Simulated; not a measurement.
# C_O (+1) in a 54-atom cell of SrO (Fm-3m), part 2 of 2

How does the lattice of SrO (Fm-3m) respond to C_O at charge +1, and which states lie at the filling edge? The model is a cell of 54 host atoms with 1 O taken out and 1 C put in.

Plane-wave PAW DFT, r2SCAN; relaxation and single points of a defect supercell at fixed charge in a uniform background.

So far: Starting point; Geometry, r2SCAN.

## Step 3: Levels and charges at this geometry

Level of this step: plane-wave PAW DFT, r2SCAN; single point of a charged defect supercell on the structure relaxed with r2SCAN; PAW set soft_1.

The relaxed structure is kept and the sampling changed to a 2×2×2 shifted mesh. This run also reports how far each state near the gap is spread, and the spin density at the nuclei.

The sampling is now a 2×2×2 shifted mesh.

Input file qp1_M1.point/input.yaml:

```yaml
crystal:
  checkpoint: "../qp1_M1.relax.run"
  host: checkpoint
total_charge: 1
basis:
  ecutwfc: 500
  xc_grid: 2
hamiltonian:
  xc: r2scan
  pseudopotentials: { kind: paw, paw: { folder: soft_1 } }
kpoints:
  mp_grid: { grid: [2, 2, 2], shift: [0.5, 0.5, 0.5] }
magnetization:
  spin_polarized: true
  initial_magnetization: 1
  spin_locking: { lock_magnetization: hard }
scf:
  occupations: { method: fermi_dirac, width: 0.01 }
  max_iter: 80
output:
  forces: true
  eigenvalues: true
  charged_corrections:
    epsilon: 3.86
    static_epsilon: 21.43
    defect_position: [0.666667, 0.666667, 0.333333]
  eigenstates: { localisation: true }
  populations: true
  efg: {}
checkpoint:
  read: "../qp1_M1.relax.run"
  write: "../qp1_M1.point.run"
  compress: false
  write_wavefunctions: false
  write_every: 100000
```

On the command line:

```sh
dft run input.yaml --threads 4 --pin off --max-ram 15073MiB --backend cpu --events-out ev --progress --plain --runs-dir out
```

Numbers of over 12 decimals in the logs are rounded to 6 here.

The program printed:

```text
[...]
crystal.checkpoint: the structure is that of <dir>, a `relax` run, at its step 7: its result, under r2scan at a charge of 1 e; 54 atoms read, 0 with a starting moment; crystal.structure_sha256 for this input is
Sr: output.efg is read without spin–orbit coupling, which moves field gradients at and beside such atoms by some per cent and up to a factor of two; PAW files take it under magnetization.noncollinear and magnetization.spin_orbit
[...]
Crystal: 54 atoms, lattice volume = 927.516 Å³
Basis set: ecut = 500 eV, 23505 PW (Γ), exchange–correlation on 160×160×160 points (8 copies of the dense FFT grid, shifted against one another)
Bands: 269, of which v1, the nominal top of the filled ones, is band 215 counted from 1 (214 counted from 0)
Symmetry: 1 space group operations
[...]
k-points: 4 of 8 (time reversal used)
[...]
Stability of the state it starts from, as read at its close in the collinear treatment: not read, because the mixer in use, unlike msr1, does not test its closes by its own steps (another_mixer); its run was given moments
Starting moments: Σ|m| = 1 μB on 54 of 54 sites; this step starts from the density that it was given
[...]
SCF iter  13: F=-111116.517697 eV  HF=-111116.517697 eV  |F-HF|=1.30e-8  |Δ(HF+E_count)|=   9.59e-8  Δρ=5.67e-7 (↑5.67e-7 ↓5.67e-7)  dr2=1.94e-10  dr2_τ=2.98e-11  dr2_m=2.64e-9  M=1.000 μB ∫|m|=2.098 μB  ethr=1.00e-12  ⟨swp⟩=6.6  Hψ=7901  notcnv=0
SCF 1 converged in 13 iterations: F = -111116.517697 eV  dr2 = 1.94e-10
[...]
this state was not tested for a lower state beside it, because the mixer in use, unlike msr1, does not test its closes by its own steps (another_mixer; see scf.mixing.algorithm and scf.lower_state_search)
SCF converged after 13 iterations
Magnetization: 1.0000 μB (215.0000 up, 214.0000 down)
Absolute magnetization: 2.1249 μB (∫|ρ↑−ρ↓|, with the PAW one-centre terms)
[...]
Per-site moments (μB) at R_I (Å): [(-0.000209585, 1.061618), (0.00588471, 1.007657), (-0.000209422, 1.061441), [... 51 left out ...]
Free energy (F): -111116.517697 eV
[...]
Internal energy: -111116.517697 eV  (E = F + TS)
E sigma→0 (E₀):  -111116.517697 eV
Fermi energy:    8.183617 (↑ 8.179101, ↓ 8.320836) eV
[...]
--- Forces (eV/Å), atoms counted from 1 ---
  atom   1  Sr     0.00156657    -0.00045892    -0.00072800
  atom   2  O      0.00576962     0.00881439     0.00236211
  [... 19 atoms left out ...]
  atom  22  O      0.00019776    -0.00021228     0.00085319
  [... 4 atoms left out ...]
  atom  27  Sr     0.01011308     0.00854694    -0.01366839
  [... 3 atoms left out ...]
  atom  31  Sr     0.01063060    -0.01301268     0.00699910
  [... 1 atom left out ...]
  atom  33  Sr     0.01372564    -0.01093990    -0.01163745
  [... 4 atoms left out ...]
  atom  38  O      0.00056979     0.00367111    -0.00136561
  [... 1 atom left out ...]
  atom  40  O      0.00003836     0.00016244     0.00046971
  [... 2 atoms left out ...]
  atom  43  Sr    -0.01410734     0.00956499     0.00745118
  [... 1 atom left out ...]
  atom  45  Sr    -0.01107896     0.01259421    -0.01141735
  [... 3 atoms left out ...]
  atom  49  Sr    -0.00936909    -0.00966731     0.01322117
  [... 2 atoms left out ...]
  atom  52  C      0.00055065    -0.00023717    -0.00262891
  [... 2 atoms left out ...]
  max |Σ_I F_I| component: 8.31e-3 eV/Å
--- PAW observables at the nuclei: V_zz in 10²¹ V/m², potentials from the cell's mean, atoms counted from 1 ---
  [... 42 lines on atoms farther from the defect left out ...]
  atom  22  O  V_zz =    +0.472687   η = 0.4271   by run symmetry: allowed
            electrostatic potential = -625.953907 V   contact ρ = 2155.819992 e/Å³   contact ρ_s (e/Å³): all electrons -0.012896, valence -0.023111
  [... 8 lines on atoms farther from the defect left out ...]
  atom  27  Sr V_zz =    +3.724377   η = 0.0110   by run symmetry: allowed
[...]
atom  31  Sr V_zz =    +3.723077   η = 0.0097   by run symmetry: allowed
[...]
atom  33  Sr V_zz =    +3.732760   η = 0.0190   by run symmetry: allowed
[...]
atom  38  O  V_zz =    +0.429117   η = 0.4725   by run symmetry: allowed
[...]
atom  40  O  V_zz =    +0.413827   η = 0.4226   by run symmetry: allowed
[...]
atom  43  Sr V_zz =    +3.742021   η = 0.0194   by run symmetry: allowed
[...]
atom  45  Sr V_zz =    +3.732824   η = 0.0097   by run symmetry: allowed
[...]
atom  49  Sr V_zz =    +3.722600   η = 0.0100   by run symmetry: allowed
[...]
atom  52  C  V_zz =    +0.230367   η = 0.0185   by run symmetry: allowed
[...]
--- Charged-cell corrections in eV (Makov–Payne, q = +1.000 e, ε = 3.860 of the electrons, 21.430 with the ions) ---
[...]
E_corr1          = +0.552417  (monopole, q²α_M/2εL)
  F Makov-Payne    = n/a  (the rows are of the electrons' constant alone; dft place-levels tells what screens the charge)
[...]
--- Band table (eV; the first three rows and the last of 8) ---
[...]
[... further k-points left out ...]
--- Löwdin populations: 54 sites ---
  site symbol       q [e]    m [muB]
     0     Sr      8.3298    -0.0001
     1      O      7.3666     0.0060
  [... 19 atoms left out ...]
    21      O      7.3665    -0.0060
  [... 4 atoms left out ...]
    26     Sr      8.3223     0.0022
  [... 3 atoms left out ...]
    30     Sr      8.3223     0.0022
  [... 1 atom left out ...]
    32     Sr      8.3222     0.0022
  [... 4 atoms left out ...]
    37      O      7.3673     0.0129
  [... 1 atom left out ...]
    39      O      7.3676     0.0126
  [... 2 atoms left out ...]
    42     Sr      8.3222     0.0021
  [... 1 atom left out ...]
    44     Sr      8.3223     0.0021
  [... 3 atoms left out ...]
    48     Sr      8.3223     0.0022
  [... 2 atoms left out ...]
    51      C      4.8744     0.9036
  [... 2 atoms left out ...]
  spilling = 0.017894 (of n_electrons = 429.000000)
```

Run time: 4.3 min. Hardware: 4 threads of Intel Xeon Platinum 8223CL at 3.00GHz (Skylake/Cascade Lake), shared host; peak memory 6.5 GiB.

Under r2SCAN at a 2×2×2 shifted mesh the largest force component on this structure is 0.01 eV/Å.

From eigenstates.tsv, first k-point; energies on the run's zero. The participation number counts the atoms that a state is spread over, of 54; bands count from 0.

```csv
spin,band,energy (eV),occupation,participation,largest share on,share
down,208,7.401,1.00,20.4,O26,0.07
down,209,7.415,1.00,20.2,O6,0.08
down,210,7.416,1.00,19.7,O6,0.09
down,211,7.418,1.00,18.1,O18,0.09
down,212,7.493,1.00,19.4,O4,0.07
down,213,7.502,1.00,22.9,O42,0.06
down,214,9.166,0.00,2.0,C52,0.70
down,215,9.201,0.00,2.0,C52,0.70
down,216,11.808,0.00,49.3,Sr33,0.03
down,217,11.816,0.00,49.2,Sr21,0.03
down,218,11.883,0.00,49.2,Sr5,0.03
up,209,7.399,1.00,20.2,O26,0.07
up,210,7.412,1.00,18.6,O44,0.09
up,211,7.412,1.00,18.4,O6,0.09
up,212,7.416,1.00,18.0,O42,0.09
up,213,7.491,1.00,19.5,O42,0.07
up,214,7.497,1.00,21.2,O18,0.07
up,215,8.916,0.00,2.0,C52,0.70
up,216,11.802,0.00,49.3,Sr27,0.03
up,217,11.813,0.00,49.3,Sr33,0.03
up,218,11.861,0.00,48.9,Sr5,0.03
up,219,12.277,0.00,48.9,Sr27,0.03
```

Under r2SCAN at the first k-point of a 2×2×2 shifted mesh, the highest filled state is spin down, spread over 23 of 54 atoms, and the lowest empty one, 1.41 eV above it, is spin up, spread over 2 of 54 atoms.

Löwdin populations of the atoms near the centre, and their excess over far atoms of the same element, which can also hold differences between inequivalent host sites (the log counts sites from 0):

```csv
atom,distance from the centre (Å),electrons,excess
C52,0.01,4.874,-
Sr31,2.72,8.322,-0.007
Sr33,2.72,8.322,-0.007
Sr49,2.72,8.322,-0.007
Sr43,2.73,8.322,-0.007
Sr27,2.73,8.322,-0.007
Sr45,2.73,8.322,-0.007
O22,3.63,7.367,-0.003
```

The largest moments in the atoms' spheres: C52 0.71, O48 0.01, O38 0.01, O46 0.01, O50 0.01, O54 0.01 μB.

Isotropic hyperfine couplings from the contact spin densities (Fermi contact term with core polarisation, no dipolar part), the largest:

```csv
atom,isotope,distance from the centre (Å),contact spin density (e/Å³),A (MHz)
C52,13C,0.01,0.287,47.8
Sr27,87Sr,2.73,0.163,-4.7
Sr33,87Sr,2.72,0.162,-4.7
Sr49,87Sr,2.72,0.162,-4.7
Sr31,87Sr,2.72,0.162,-4.7
Sr43,87Sr,2.73,0.161,-4.6
Sr45,87Sr,2.73,0.160,-4.6
O48,17O,3.64,0.0250,-2.2
O38,17O,3.63,0.0250,-2.2
O46,17O,3.64,0.0247,-2.2
```

From the caveats of place-levels on the r2SCAN run of this state at a 2×2×2 shifted mesh, each cut to its opening words:

- charge +1 (1 μB): its alignment with the host at atomic sites is doubtful: the cell is too small to show whether the defect's potential has decayed: take a larger one
- charge +1 (1 μB): flagged: stability check not made

## Step 4: What came out

```json
{
  "charge": "+1",
  "total moment": "1.00 μB, locked in the input",
  "energy over the lowest state of this charge, uncorrected": "0.57 eV",
  "energy gained in the first finished relaxation of this state as set up": "1.38 eV, from the randomly displaced start",
  "largest displacement from the ideal sites": "0.15 Å",
  "neighbours of C52": "Sr 2.73, Sr 2.73, Sr 2.73, Sr 2.73, Sr 2.73, Sr 2.73 Å",
  "correction by place-levels, image charge and alignment (r2SCAN)": "0.15 eV",
  "move of C52 off its site": "0.00 Å",
  "highest filled state at the first k-point": "spin down, spread over 23 of 54 atoms",
  "lowest empty state at the first k-point": "1.41 eV above it, spin up, spread over 2 of 54 atoms",
  "largest moment in an atom's sphere": "0.71 μB on C52",
  "largest contact hyperfine coupling": "48 MHz (13C, C52)"
}
```

**Reading.** At charge +1 the cell relaxes by 1.38 eV from its start (a figure that depends in part on that start) in its first finished relaxation; after the last one (r2SCAN) atoms stand up to 0.15 Å from the ideal sites; at the first k-point the highest filled state is spread over 23 of 54 atoms and the lowest empty one lies 1.41 eV above it. place-levels (r2SCAN) holds charge +1 at 3 μB (lowest) and 1 μB (0.57 eV over the lowest), and puts (+1/0) at 1.64 eV above the valence top, with a gap of 3.80 eV. Another run of this charge, with another spin or start, lies 0.57 eV lower under r2SCAN at a 2×2×2 shifted mesh, so this is not the ground state. The energy fell by 1.379 eV from the randomly displaced start; against the sites as typed, Sr27 ends farthest off, by 0.15 Å, once the mean shift is taken out. Limits: r2SCAN makes the gap too small and tends to spread out bound carriers.

[Logs are printed without paths, hosts, clocks, repeated set-up lines and the standing remarks that a program may print on its own settings, such as how far it seeks lower states.]

[Hosts, paths, dates, database ids (printed as entryN), source tags and the programs' standing remarks are cut or masked in the printed files.]

[A defect's name tells the site on which it was built; relaxed atoms can leave that site.]

[For some hosts the program warned that the k-mesh of the response run may be too coarse for force constants and the static dielectric constant; such warnings are not shown here.]
